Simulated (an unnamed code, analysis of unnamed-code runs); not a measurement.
**H_i (bond centre, by F) in K2TiF6 (P-3m1), charge 0**

Aim: the structure, spin and electronic states of H_i (bond centre, by F) in K2TiF6 (P-3m1) with charge 0. The model is a cell of 54 host atoms with 1 H put in.

Method: plane-wave PAW DFT, r2SCAN; relaxation and single points of a defect supercell, in the unnamed code.

## Step 1: Starting point

The cell holds 55 atoms: 12 K, 6 Ti, 36 F and 1 H. Cell: a = 9.876 Å, b = 9.876 Å, c = 9.207 Å, α = 90.0°, β = 90.0°, γ = 120.0°. It derives from K2TiF6 (space group P-3m1). Nearest the centre at fractional (0.667, 0.413, 0.443): H55 at 0.00 Å, F15 at 0.93 Å, Ti36 at 0.94 Å, F48 at 2.07 Å, F50 at 2.07 Å, F12 at 2.13 Å, F17 at 2.13 Å, F54 at 2.82 Å.

The host's dielectric constants go in as inputs: (2.35, 2.35, 2.30) for the electrons alone, (9.48, 9.48, 10.72) with the ions, from a response run on this crystal (DFPT, PBEsol) at that run's own cell.

The cell's shortest repeat is 9.2 Å.

Spin is on, and the cell's moment is fixed at 1 μB.

## Step 2: Relaxation, r2SCAN

Random displacements of about 0.05 Å break the site symmetry at the start, so that the relaxation can reach a distorted minimum if there is one. Forces are taken at the zone centre alone. The electron count is odd, so at least one spin is unpaired; this run locks the moment at 1 μB.

File q0_M1.relax_smeared/input.yaml:

```yaml
crystal:
  lattice:
    - [8.55307385, 4.93811949, 0.0]
    - [-8.55307385, 4.93811949, 0.0]
    - [0.0, 0.0, 9.20712616]
  atoms:
    - { symbol: K, position: [0.0, 0.66666667, 0.35015226] }
    - { symbol: K, position: [0.33333333, 0.33333333, 0.35015226] }
    - { symbol: K, position: [0.66666667, 0.0, 0.35015226] }
    - { symbol: K, position: [0.0, 0.33333333, 0.14984774] }
    - { symbol: K, position: [0.33333333, 0.0, 0.14984774] }
    - { symbol: K, position: [0.66666667, 0.66666667, 0.14984774] }
    - { symbol: Ti, position: [0.0, 0.0, 0.0] }
    - { symbol: Ti, position: [0.33333333, 0.66666667, 0.0] }
    - { symbol: Ti, position: [0.66666667, 0.33333333, 0.0] }
    - { symbol: F, position: [0.15764019, 0.0, 0.38670694] }
    - { symbol: F, position: [0.49097353, 0.66666667, 0.38670694] }
    - { symbol: F, position: [0.82430686, 0.33333333, 0.38670694] }
    - { symbol: F, position: [0.0, 0.15764019, 0.38670694] }
    - { symbol: F, position: [0.33333333, 0.82430686, 0.38670694] }
    - { symbol: F, position: [0.66666667, 0.49097353, 0.38670694] }
    - { symbol: F, position: [0.17569314, 0.50902647, 0.38670694] }
    - { symbol: F, position: [0.50902647, 0.17569314, 0.38670694] }
    - { symbol: F, position: [0.84235981, 0.84235981, 0.38670694] }
    - { symbol: F, position: [0.15764019, 0.15764019, 0.11329306] }
    - { symbol: F, position: [0.49097353, 0.82430686, 0.11329306] }
    - { symbol: F, position: [0.82430686, 0.49097353, 0.11329306] }
    - { symbol: F, position: [0.17569314, 0.66666667, 0.11329306] }
    - { symbol: F, position: [0.50902647, 0.33333333, 0.11329306] }
    - { symbol: F, position: [0.84235981, 0.0, 0.11329306] }
    - { symbol: F, position: [0.0, 0.84235981, 0.11329306] }
    - { symbol: F, position: [0.33333333, 0.50902647, 0.11329306] }
    - { symbol: F, position: [0.66666667, 0.17569314, 0.11329306] }
    - { symbol: K, position: [0.0, 0.66666667, 0.85015226] }
    - { symbol: K, position: [0.33333333, 0.33333333, 0.85015226] }
    - { symbol: K, position: [0.66666667, 0.0, 0.85015226] }
    - { symbol: K, position: [0.0, 0.33333333, 0.64984774] }
    - { symbol: K, position: [0.33333333, 0.0, 0.64984774] }
    - { symbol: K, position: [0.66666667, 0.66666667, 0.64984774] }
    - { symbol: Ti, position: [0.0, 0.0, 0.5] }
    - { symbol: Ti, position: [0.33333333, 0.66666667, 0.5] }
    - { symbol: Ti, position: [0.66666667, 0.33333333, 0.5] }
    - { symbol: F, position: [0.15764019, 0.0, 0.88670694] }
    - { symbol: F, position: [0.49097353, 0.66666667, 0.88670694] }
    - { symbol: F, position: [0.82430686, 0.33333333, 0.88670694] }
    - { symbol: F, position: [0.0, 0.15764019, 0.88670694] }
    - { symbol: F, position: [0.33333333, 0.82430686, 0.88670694] }
    - { symbol: F, position: [0.66666667, 0.49097353, 0.88670694] }
    - { symbol: F, position: [0.17569314, 0.50902647, 0.88670694] }
    - { symbol: F, position: [0.50902647, 0.17569314, 0.88670694] }
    - { symbol: F, position: [0.84235981, 0.84235981, 0.88670694] }
    - { symbol: F, position: [0.15764019, 0.15764019, 0.61329306] }
    - { symbol: F, position: [0.49097353, 0.82430686, 0.61329306] }
    - { symbol: F, position: [0.82430686, 0.49097353, 0.61329306] }
    - { symbol: F, position: [0.17569314, 0.66666667, 0.61329306] }
    - { symbol: F, position: [0.50902647, 0.33333333, 0.61329306] }
    - { symbol: F, position: [0.84235981, 0.0, 0.61329306] }
    - { symbol: F, position: [0.0, 0.84235981, 0.61329306] }
    - { symbol: F, position: [0.33333333, 0.50902647, 0.61329306] }
    - { symbol: F, position: [0.66666667, 0.17569314, 0.61329306] }
    - { symbol: H, position: [0.666667, 0.412543, 0.443075] }
  host:
    repeats: [1, 1, 2]
    atoms:
      - { symbol: K, position: [0.0, 0.66666667, 0.70030452] }
      - { symbol: K, position: [0.33333333, 0.33333333, 0.70030452] }
      # ... 25 more atoms of the perfect host
basis:
  ecutwfc: 500
  xc_grid: 2
hamiltonian:
  xc: r2scan
  pseudopotentials: { kind: paw, paw: { folder: soft_1 } }
kpoints:
  mp_grid: { grid: [1, 1, 1] }
magnetization:
  spin_polarized: true
  initial_magnetization: 1
  spin_locking: { lock_magnetization: hard }
scf:
  occupations: { method: fermi_dirac, width: 0.01 }
  max_iter: 60
output:
  forces: true
  charged_corrections:
    epsilon: [2.35, 2.35, 2.3]
    static_epsilon: [9.48, 9.48, 10.72]
    defect_position: [0.666667, 0.412543, 0.443075]
relax:
  f_tol: 0.01
  max_steps: 80
  random_displacement: { amplitude: 0.05, seed: 5801 }
checkpoint:
  write: "../q0_M1.relax_smeared.run"
  compress: false
  write_wavefunctions: true
  write_every: 100000
```

Launch:

```bash
dft run input.yaml --threads 4 --pin off --max-ram 11304MiB --backend cpu --events-out ev --progress --plain --runs-dir out
```

Numbers of over 12 decimals in the logs are rounded to 6 here.

The program printed:

```text
[... repeated set-up lines and file paths are left out, and long positions are rounded to six places ...]
Warning: This run holds its total moment fixed (magnetization.spin_locking.lock_magnetization: hard) and mixes its density by anderson or broyden (scf.mixing.algorithm, typed or taken by auto). [...]
Engine: dft, aarch64-unknown-linux-gnu
Pseudopotentials: kind: paw
Pseudopotential: K, paw, valence charge 9, recommended cutoff 500 eV (meta_gga), soft_1/K.paw
Pseudopotential: Ti, paw, valence charge 12, recommended cutoff 500 eV (meta_gga), soft_1/Ti.paw
Pseudopotential: F, paw, valence charge 7, recommended cutoff 500 eV (meta_gga), soft_1/F.paw
Pseudopotential: H, paw, valence charge 1, recommended cutoff 500 eV (meta_gga), soft_1/H.paw
Functional definition: r2SCAN
  parameter k0 = 0.174
  parameter k1 = 0.065
  parameter a1 = 4.9479
  exchange = r2scan_x(k0 = k0, k1 = k1, a1 = a1)
  correlation = r2scan_c
Crystal: 55 atoms, lattice volume = 777.746 Å³
Basis set: ecut = 500 eV, 19761 PW (Γ), exchange–correlation on 150×150×144 points (8 copies of the dense FFT grid, shifted against one another)
Bands: 272, of which v1, the nominal top of the filled ones, is band 217 counted from 1 (216 counted from 0)
Symmetry: 1 space group operations
k-points: 1
Non-local potential: K, projectors of the file, l = 0: 3, l = 1: 2, l = 2: 2
Non-local potential: Ti, projectors of the file, l = 0: 3, l = 1: 2, l = 2: 3, l = 3: 1
Non-local potential: F, projectors of the file, l = 0: 2, l = 1: 2, l = 2: 1
Non-local potential: H, projectors of the file, l = 0: 2, l = 1: 1
PAW form: soft (Blöchl's): semilocal exchange-correlation on the pseudo side does not see the compensation charge
PAW frozen core: K, regenerated for the run's functional (the file was generated under x = pbe(κ = 0.804, μ = 0.219515), c = pbe(β = 0.066725))
PAW frozen core: Ti, regenerated for the run's functional (the file was generated under x = pbe(κ = 0.804, μ = 0.219515), c = pbe(β = 0.066725))
PAW frozen core: F, regenerated for the run's functional (the file was generated under x = pbe(κ = 0.804, μ = 0.219515), c = pbe(β = 0.066725))
PAW one-centre angular grid: K, 302 points (default); XC on 160 Gauss nodes
PAW one-centre angular grid: Ti, 590 points (default); XC on 160 Gauss nodes
PAW one-centre angular grid: F, 302 points (default); XC on 160 Gauss nodes
PAW one-centre angular grid: H, 302 points (default); XC on 160 Gauss nodes
Initial density: superposition of atomic densities (chi_scale 0.1, normalization cell, long waves kept (reshape's long-wave potential 0.04 eV rms))
Starting moments: Σ|m| = 1 μB on 55 of 55 sites
Initial wavefunctions: pseudopotential atomic-orbital guess
Functional: x = r2scan, c = r2scan; τ floored in thin density (d = 2e-4 eV/Å³)
SCF iter   1: F=—  HF=-62782.756678 eV  |F-HF|=—  |Δ(HF+E_count)|=         —  Δρ=5.99e-2 (↑5.99e-2 ↓5.57e-2)  dr2=9.89e1  dr2_τ=6.65e-1  dr2_m=3.96e-1  M=1.000 μB ∫|m|=1.065 μB  β_m=1.00  ethr=3.10e-3  ⟨swp⟩=6.0  Hψ=2340  notcnv=0  defer=48
preconditioner: auto → Kerker (q_TF=auto, 2.475 Å⁻¹)  [metal: Δε(μ)=0.010 eV  Ē_g=11.386 eV  σ=0.010 eV  W_gap=0.26  n_scr=198 (ndim 8)  ℏωp=22.6 eV  f_vac=0.000  D(μ)=47.23/eV (n_scr^D=464)]
spin=Collinear: Kerker preconditioning applied to the charge; magnetization (m = ρ↑ − ρ↓) channel mixes plain (no charge-response kernel on spin).
SCF iter   2: F=—  HF=-62765.101504 eV  |F-HF|=—  |Δ(HF+E_count)|=    1.77e1  Δρ=3.14e-2 (↑3.14e-2 ↓2.98e-2)  dr2=3.81e1  dr2_τ=3.17e-1  dr2_m=9.11e-2  M=1.000 μB ∫|m|=1.151 μB  β_m=1.00  ethr=3.10e-3  ⟨swp⟩=3.5  Hψ=1084  notcnv=0  defer=89  κ⁻¹=1.0e0(r=1)
SCF iter   3: F=—  HF=-62766.247047 eV  |F-HF|=—  |Δ(HF+E_count)|=    1.15e0  Δρ=1.47e-2 (↑1.38e-2 ↓1.47e-2)  dr2=9.58e0  dr2_τ=4.26e-2  dr2_m=3.59e-2  M=1.000 μB ∫|m|=1.184 μB  β_m=1.00  ethr=3.10e-3  ⟨swp⟩=3.5  Hψ=1050  notcnv=0  defer=89  κ⁻¹=4.4e-2(r=2)
SCF iter   4: F=—  HF=-62772.351343 eV  |F-HF|=—  |Δ(HF+E_count)|=    6.10e0  Δρ=8.63e-3 (↑8.63e-3 ↓8.35e-3)  dr2=3.80e0  dr2_τ=2.06e-2  dr2_m=9.23e-3  M=1.000 μB ∫|m|=1.094 μB  β_m=1.00  ethr=2.21e-3  ⟨swp⟩=2.5  Hψ=1093  notcnv=0  defer=79  κ⁻¹=2.1e-2(r=3)
SCF iter   5: F=—  HF=-62774.173264 eV  |F-HF|=—  |Δ(HF+E_count)|=    1.82e0  Δρ=4.78e-3 (↑4.73e-3 ↓4.78e-3)  dr2=9.08e-1  dr2_τ=1.05e-2  dr2_m=6.15e-3  M=1.000 μB ∫|m|=1.081 μB  β_m=1.00  ethr=8.77e-4  ⟨swp⟩=3.0  Hψ=1031  notcnv=0  defer=80  κ⁻¹=3.1e-3(r=4)
SCF iter   6: F=—  HF=-62774.009661 eV  |F-HF|=—  |Δ(HF+E_count)|=   1.64e-1  Δρ=2.68e-3 (↑2.68e-3 ↓2.60e-3)  dr2=1.81e-1  dr2_τ=3.75e-3  dr2_m=3.21e-3  M=1.000 μB ∫|m|=1.090 μB  β_m=1.00  ethr=2.10e-4  ⟨swp⟩=2.5  Hψ=1037  notcnv=0  defer=83  κ⁻¹=8.9e-4(r=5)
SCF iter   7: F=—  HF=-62774.028833 eV  |F-HF|=—  |Δ(HF+E_count)|=         —  Δρ=1.19e-3 (↑1.19e-3 ↓1.17e-3)  dr2=3.54e-2  dr2_τ=7.08e-4  dr2_m=2.81e-4  M=1.000 μB ∫|m|=1.085 μB  β_m=1.00  ethr=4.19e-5  ⟨swp⟩=3.0  Hψ=937  notcnv=0  defer=82  κ⁻¹=8.9e-4(r=5)
SCF iter   8: F=—  HF=-62774.051442 eV  |F-HF|=—  |Δ(HF+E_count)|=   2.26e-2  Δρ=8.54e-4 (↑8.51e-4 ↓8.54e-4)  dr2=2.07e-2  dr2_τ=3.78e-4  dr2_m=4.74e-6  M=1.000 μB ∫|m|=1.083 μB  β_m=1.00  ethr=8.17e-6  ⟨swp⟩=2.0  Hψ=785  notcnv=0  defer=82  κ⁻¹=5.1e-5(r=6)
SCF iter   9: F=—  HF=-62774.076617 eV  |F-HF|=—  |Δ(HF+E_count)|=   2.52e-2  Δρ=3.15e-4 (↑3.15e-4 ↓3.07e-4)  dr2=2.25e-3  dr2_τ=5.89e-5  dr2_m=4.29e-5  M=1.000 μB ∫|m|=1.084 μB  β_m=1.00  ethr=4.78e-6  ⟨swp⟩=3.0  Hψ=1032  notcnv=0  defer=82  κ⁻¹=3.6e-6(r=7)
SCF iter  10: F=—  HF=-62774.077150 eV  |F-HF|=—  |Δ(HF+E_count)|=   5.33e-4  Δρ=1.99e-4 (↑1.99e-4 ↓1.90e-4)  dr2=9.60e-4  dr2_τ=2.16e-5  dr2_m=1.02e-5  M=1.000 μB ∫|m|=1.083 μB  β_m=1.00  ethr=5.20e-7  ⟨swp⟩=2.0  Hψ=1001  notcnv=0  defer=82  κ⁻¹=2.7e-6(r=8)
SCF iter  11: F=—  HF=-62774.077574 eV  |F-HF|=—  |Δ(HF+E_count)|=   4.23e-4  Δρ=9.51e-5 (↑9.51e-5 ↓7.43e-5)  dr2=1.37e-4  dr2_τ=3.05e-6  dr2_m=3.56e-6  M=1.000 μB ∫|m|=1.083 μB  β_m=1.00  ethr=2.22e-7  ⟨swp⟩=2.0  Hψ=1001  notcnv=0  defer=82  κ⁻¹=1.9e-6(r=8)
SCF iter  12: F=—  HF=-62774.077700 eV  |F-HF|=—  |Δ(HF+E_count)|=   1.27e-4  Δρ=6.87e-5 (↑6.87e-5 ↓5.14e-5)  dr2=6.35e-5  dr2_τ=9.95e-7  dr2_m=9.06e-7  M=1.000 μB ∫|m|=1.083 μB  β_m=1.00  ethr=3.17e-8  ⟨swp⟩=2.0  Hψ=1004  notcnv=0  defer=82  κ⁻¹=1.8e-6(r=8)
SCF iter  13: F=—  HF=-62774.077765 eV  |F-HF|=—  |Δ(HF+E_count)|=   6.49e-5  Δρ=5.43e-5 (↑5.43e-5 ↓3.17e-5)  dr2=2.67e-5  dr2_τ=3.58e-7  dr2_m=1.34e-6  M=1.000 μB ∫|m|=1.084 μB  β_m=1.00  ethr=1.47e-8  ⟨swp⟩=2.0  Hψ=988  notcnv=0  defer=82  κ⁻¹=8.6e-7(r=8)
[...]
SCF iter   9: F=—  HF=-62788.101040 eV  |F-HF|=—  |Δ(HF+E_count)|=   4.29e-7  Δρ=5.35e-6 (↑5.35e-6 ↓2.98e-6)  dr2=2.61e-7  dr2_τ=3.63e-9  dr2_m=1.58e-8  M=1.000 μB ∫|m|=1.098 μB  β_m=1.00  ethr=9.43e-11  ⟨swp⟩=2.0  Hψ=922  notcnv=0  defer=82  κ⁻¹=3.7e-6(r=8)
SCF iter  10: F=—  HF=-62788.101041 eV  |F-HF|=—  |Δ(HF+E_count)|=   3.00e-7  Δρ=3.85e-6 (↑3.85e-6 ↓2.40e-6)  dr2=1.45e-7  dr2_τ=1.94e-9  dr2_m=6.76e-9  M=1.000 μB ∫|m|=1.098 μB  β_m=1.00  ethr=6.04e-11  ⟨swp⟩=2.0  Hψ=970  notcnv=0  defer=82  κ⁻¹=2.3e-5(r=8)
SCF iter  11: F=—  HF=-62788.101041 eV  |F-HF|=—  |Δ(HF+E_count)|=   1.27e-7  Δρ=2.64e-6 (↑2.64e-6 ↓1.73e-6)  dr2=5.80e-8  dr2_τ=1.02e-9  dr2_m=2.62e-9  M=1.000 μB ∫|m|=1.098 μB  β_m=1.00  ethr=3.36e-11  ⟨swp⟩=2.0  Hψ=970  notcnv=0  defer=82  κ⁻¹=1.0e-5(r=8)
SCF iter  12: F=—  HF=-62788.101041 eV  |F-HF|=—  |Δ(HF+E_count)|=   5.31e-8  Δρ=1.89e-6 (↑1.89e-6 ↓1.16e-6)  dr2=3.13e-8  dr2_τ=4.17e-10  dr2_m=1.53e-9  M=1.000 μB ∫|m|=1.098 μB  β_m=1.00  ethr=1.34e-11  ⟨swp⟩=2.0  Hψ=970  notcnv=0  defer=82  κ⁻¹=2.4e-4(r=8)
SCF iter  13: F=—  HF=-62788.101041 eV  |F-HF|=—  |Δ(HF+E_count)|=   2.42e-8  Δρ=1.39e-6 (↑1.39e-6 ↓8.76e-7)  dr2=1.95e-8  dr2_τ=2.25e-10  dr2_m=5.97e-10  M=1.000 μB ∫|m|=1.098 μB  β_m=1.00  ethr=7.22e-12  ⟨swp⟩=2.0  Hψ=969  notcnv=0  defer=82  κ⁻¹=1.1e-4(r=8)
SCF iter  14: F=—  HF=-62788.101041 eV  |F-HF|=—  |Δ(HF+E_count)|=   2.00e-8  Δρ=8.97e-7 (↑8.97e-7 ↓5.50e-7)  dr2=8.43e-9  dr2_τ=1.11e-10  dr2_m=3.38e-10  M=1.000 μB ∫|m|=1.098 μB  β_m=1.00  ethr=4.50e-12  ⟨swp⟩=2.0  Hψ=970  notcnv=0  defer=82  κ⁻¹=8.3e-5(r=8)
SCF iter  15: F=—  HF=-62788.101041 eV  |F-HF|=—  |Δ(HF+E_count)|=   1.07e-8  Δρ=4.68e-7 (↑4.68e-7 ↓3.26e-7)  dr2=2.31e-9  dr2_τ=3.95e-11  dr2_m=6.44e-11  M=1.000 μB ∫|m|=1.098 μB  β_m=1.00  ethr=1.95e-12  ⟨swp⟩=2.0  Hψ=970  notcnv=0  defer=82  κ⁻¹=4.6e-4(r=8)
SCF iter  16: F=—  HF=-62788.101041 eV  |F-HF|=—  |Δ(HF+E_count)|=   2.33e-9  Δρ=3.47e-7 (↑3.47e-7 ↓2.21e-7)  dr2=1.27e-9  dr2_τ=1.94e-11  dr2_m=4.80e-11  M=1.000 μB ∫|m|=1.098 μB  β_m=1.00  ethr=1.00e-12  ⟨swp⟩=2.0  Hψ=941  notcnv=0  defer=82  κ⁻¹=7.9e-4(r=8)
SCF iter  17: F=—  HF=-62788.101041 eV  |F-HF|=—  |Δ(HF+E_count)|=   1.51e-9  Δρ=2.43e-7 (↑2.43e-7 ↓1.59e-7)  dr2=6.87e-10  dr2_τ=1.07e-11  dr2_m=2.29e-11  M=1.000 μB ∫|m|=1.098 μB  β_m=1.00  ethr=1.00e-12  ⟨swp⟩=2.0  Hψ=915  notcnv=0  defer=82  κ⁻¹=2.6e-4(r=8)
SCF iter  18: F=-62788.101041 eV  HF=-62788.101041 eV  |F-HF|=6.84e-9  |Δ(HF+E_count)|=  7.28e-10  Δρ=7.39e-7 (↑7.39e-7 ↓1.36e-7)  dr2=8.61e-9  dr2_τ=9.87e-11  dr2_m=8.70e-10  M=1.000 μB ∫|m|=1.098 μB  ethr=1.00e-12  ⟨swp⟩=1.0  Hψ=1468  notcnv=0
SCF 18 converged in 18 iterations: F = -62788.101041 eV  dr2 = 8.61e-9
relax step  18: F+E_penalty+E_count = -62788.10104078 eV  Δ(F+E_penalty+E_count) = -5.731e-4 eV  max|allowed force component| = 9.607e-3 eV/Å  Δτ_max = 0.0091 Å  (18 SCF iters, accepted)
NSCF: frozen V_eff on 1 k-points
the band table was solved once a step of the walk had ended and its energy, with any forces and stress, was formed, with the checks that follow a solve (2091 applications of the Hamiltonian). They found nothing against the state; [...]
iter 1 solved again at ethr=1.00e-12 eV; its pass at ethr=3.10e-3 eV (dr2=2.96e-10 eV) is discarded
SCF iter   1: F=—  HF=-62788.101041 eV  |F-HF|=—  |Δ(HF+E_count)|=         —  Δρ=1.64e-7 (↑1.64e-7 ↓1.28e-7)  dr2=2.78e-10  dr2_τ=7.02e-12  dr2_m=6.98e-12  M=1.000 μB ∫|m|=1.098 μB  β_m=1.00  ethr=1.00e-12  ⟨swp⟩=2.0  Hψ=1914  notcnv=0
SCF iter   2: F=-62788.101041 eV  HF=-62788.101041 eV  |F-HF|=5.82e-11  |Δ(HF+E_count)|=  1.31e-10  Δρ=1.90e-7 (↑1.90e-7 ↓1.09e-7)  dr2=4.01e-10  dr2_τ=6.74e-12  dr2_m=1.94e-11  M=1.000 μB ∫|m|=1.098 μB  ethr=1.00e-12  ⟨swp⟩=1.0  Hψ=1096  notcnv=0
SCF 19 converged in 2 iterations: F = -62788.101041 eV  dr2 = 4.01e-10
NSCF: frozen V_eff on 1 k-points
the band table was solved once a step of the walk had ended and its energy, with any forces and stress, was formed, with the checks that follow a solve (1666 applications of the Hamiltonian). They found nothing against the state; [...]
SCF converged after 2 iterations
Stability not checked: this state was not tested for a lower state beside it, because the mixer in use, unlike msr1, does not test its closes by its own steps (another_mixer; see scf.mixing.algorithm and scf.lower_state_search)
Magnetization: 1.0000 μB (217.0000 up, 216.0000 down)
Absolute magnetization: 1.0927 μB (∫|ρ↑−ρ↓|, with the PAW one-centre terms)
Spin contamination: 0.0048 ħ² per cell (⟨S²⟩ above its minimum at these occupations)
Per-site moments (μB) at R_I (Å): [(2.030912069174545e-5, 1.134692), (2.519076772302093e-5, 1.112682), (1.4729129420117903e-5, 1.139640), [... 52 left out ...]
Free energy (F): -62788.101041 eV
Harris-Foulkes:  -62788.101041 eV  (|F-HF|=5.82e-11)
Internal energy: -62788.097824 eV  (E = F + TS)
E sigma→0 (E₀):  -62788.099432 eV
Entropy (-TS):   -0.003217 eV (-0.058 meV/atom)
Fermi energy:    6.603382 (↑ 6.603384, ↓ 3.989738) eV
--- Per-component energies (eV) ---
  E_band       = -4385.048084
  E_kinetic    = 11912.744181
  E_local      = -36594.378760  (includes V_loc(G=0)·N_el)
  E_nonlocal   = 3602.074702
  E_hartree    = 13790.960224
  E_xc         = -5061.611507
  E_vxc        = -7288.272639  (∫ρ·V_xc dr)
  E_paw        = -23209.146935  (= ΣΔE_a)
  E_vpaw       = -4099.015452  (= ΣTr[D̂ρ^β])
  E_aug_tail   = 0.010115  (compensation charges beyond the density's cutoff)
  E_vtau       = 499.869307  (kinetic-family band-sum trace: ∫τ·v_τ [+ j·A + Jᵃ·Aᵃ] dr)
  E_ewald      = -27223.744782
  E_core_change = -5.005063  (= ΣΔE_core)
  E_smearing   = -0.003217  (= −TS)
  E_closure    = 0.000000  (closes the sum)
  Σ components = -62788.101041   (vs F -62788.101041, Δ=0.00e0)
--- Forces (eV/Å), atoms counted from 1 ---
  atom   1  K     -0.00050845     0.00017316    -0.00033774
  atom   2  K     -0.00028037    -0.00040290     0.00040007
  [... 9 atoms left out ...]
  atom  12  F      0.00825680     0.00262241    -0.00189200
  [... 2 atoms left out ...]
  atom  15  F     -0.00563342    -0.00058096     0.00072391
  [... 1 atom left out ...]
  atom  17  F     -0.00297999     0.00963494     0.00405692
  [... 18 atoms left out ...]
  atom  36  Ti     0.00013132     0.00555869     0.00397389
  [... 11 atoms left out ...]
  atom  48  F     -0.00101153    -0.00882051    -0.00716021
  [... 1 atom left out ...]
  atom  50  F     -0.00203881    -0.00335777     0.00367994
  [... 3 atoms left out ...]
  atom  54  F      0.00056707    -0.00418352     0.00154956
  atom  55  H      0.00359544     0.00146745    -0.00597989
  max |Σ_I F_I| component: 4.99e-3 eV/Å
--- Band table (eV) ---
  k-point 0 ↑: bands = ["-56.0990", "-56.0960", "-56.0822", "-56.0786", [... 264 left out ...] "13.6474", "13.6878", "13.8151", "13.9285"]
  k-point 0 ↓: bands = ["-56.0799", "-56.0758", "-56.0626", "-56.0570", [... 264 left out ...] "13.6522", "13.6897", "13.8199", "13.9306"]
--- Relaxed structure (18 steps of the walk, 17 accepted, 0 SCFs on fresh bases) ---
  F+E_penalty+E_count = -62788.10104078 eV   max|allowed force component| = 9.607e-3 eV/Å
  atoms:
    - { symbol: K, position: [0.001534, 0.663866, 0.352416] }
    - { symbol: K, position: [0.314884, 0.326392, 0.366818] }
    [... 9 atoms left out ...]
    - { symbol: F, position: [0.825136, 0.325882, 0.394892] }
    [... 2 atoms left out ...]
    - { symbol: F, position: [0.653222, 0.471325, 0.356470] }
    [... 1 atom left out ...]
    - { symbol: F, position: [0.502878, 0.161460, 0.394773] }
    [... 18 atoms left out ...]
    - { symbol: Ti, position: [0.664161, 0.321160, 0.509510] }
    [... 11 atoms left out ...]
    - { symbol: F, position: [0.821764, 0.502503, 0.603608] }
    [... 1 atom left out ...]
    - { symbol: F, position: [0.504981, 0.338354, 0.607295] }
    [... 3 atoms left out ...]
    - { symbol: F, position: [0.664497, 0.169807, 0.630223] }
    - { symbol: H, position: [0.596254, 0.404292, 0.252910] }
```

The job ended after 13 min (4 threads of Arm Neoverse V1, shared host; peak memory 2 GiB).

(Part 1 of 2 ends here.)

[Logs are printed without paths, hosts, clocks, repeated set-up lines and the standing remarks that a program may print on its own settings, such as how far it seeks lower states.]

[Hosts, paths, dates, database ids (printed as entryN), source tags and the programs' standing remarks are cut or masked in the printed files.]

[A defect's name tells the site on which it was built; relaxed atoms can leave that site.]

[For some hosts the program warned that the k-mesh of the response run may be too coarse for force constants and the static dielectric constant; such warnings are not shown here.]
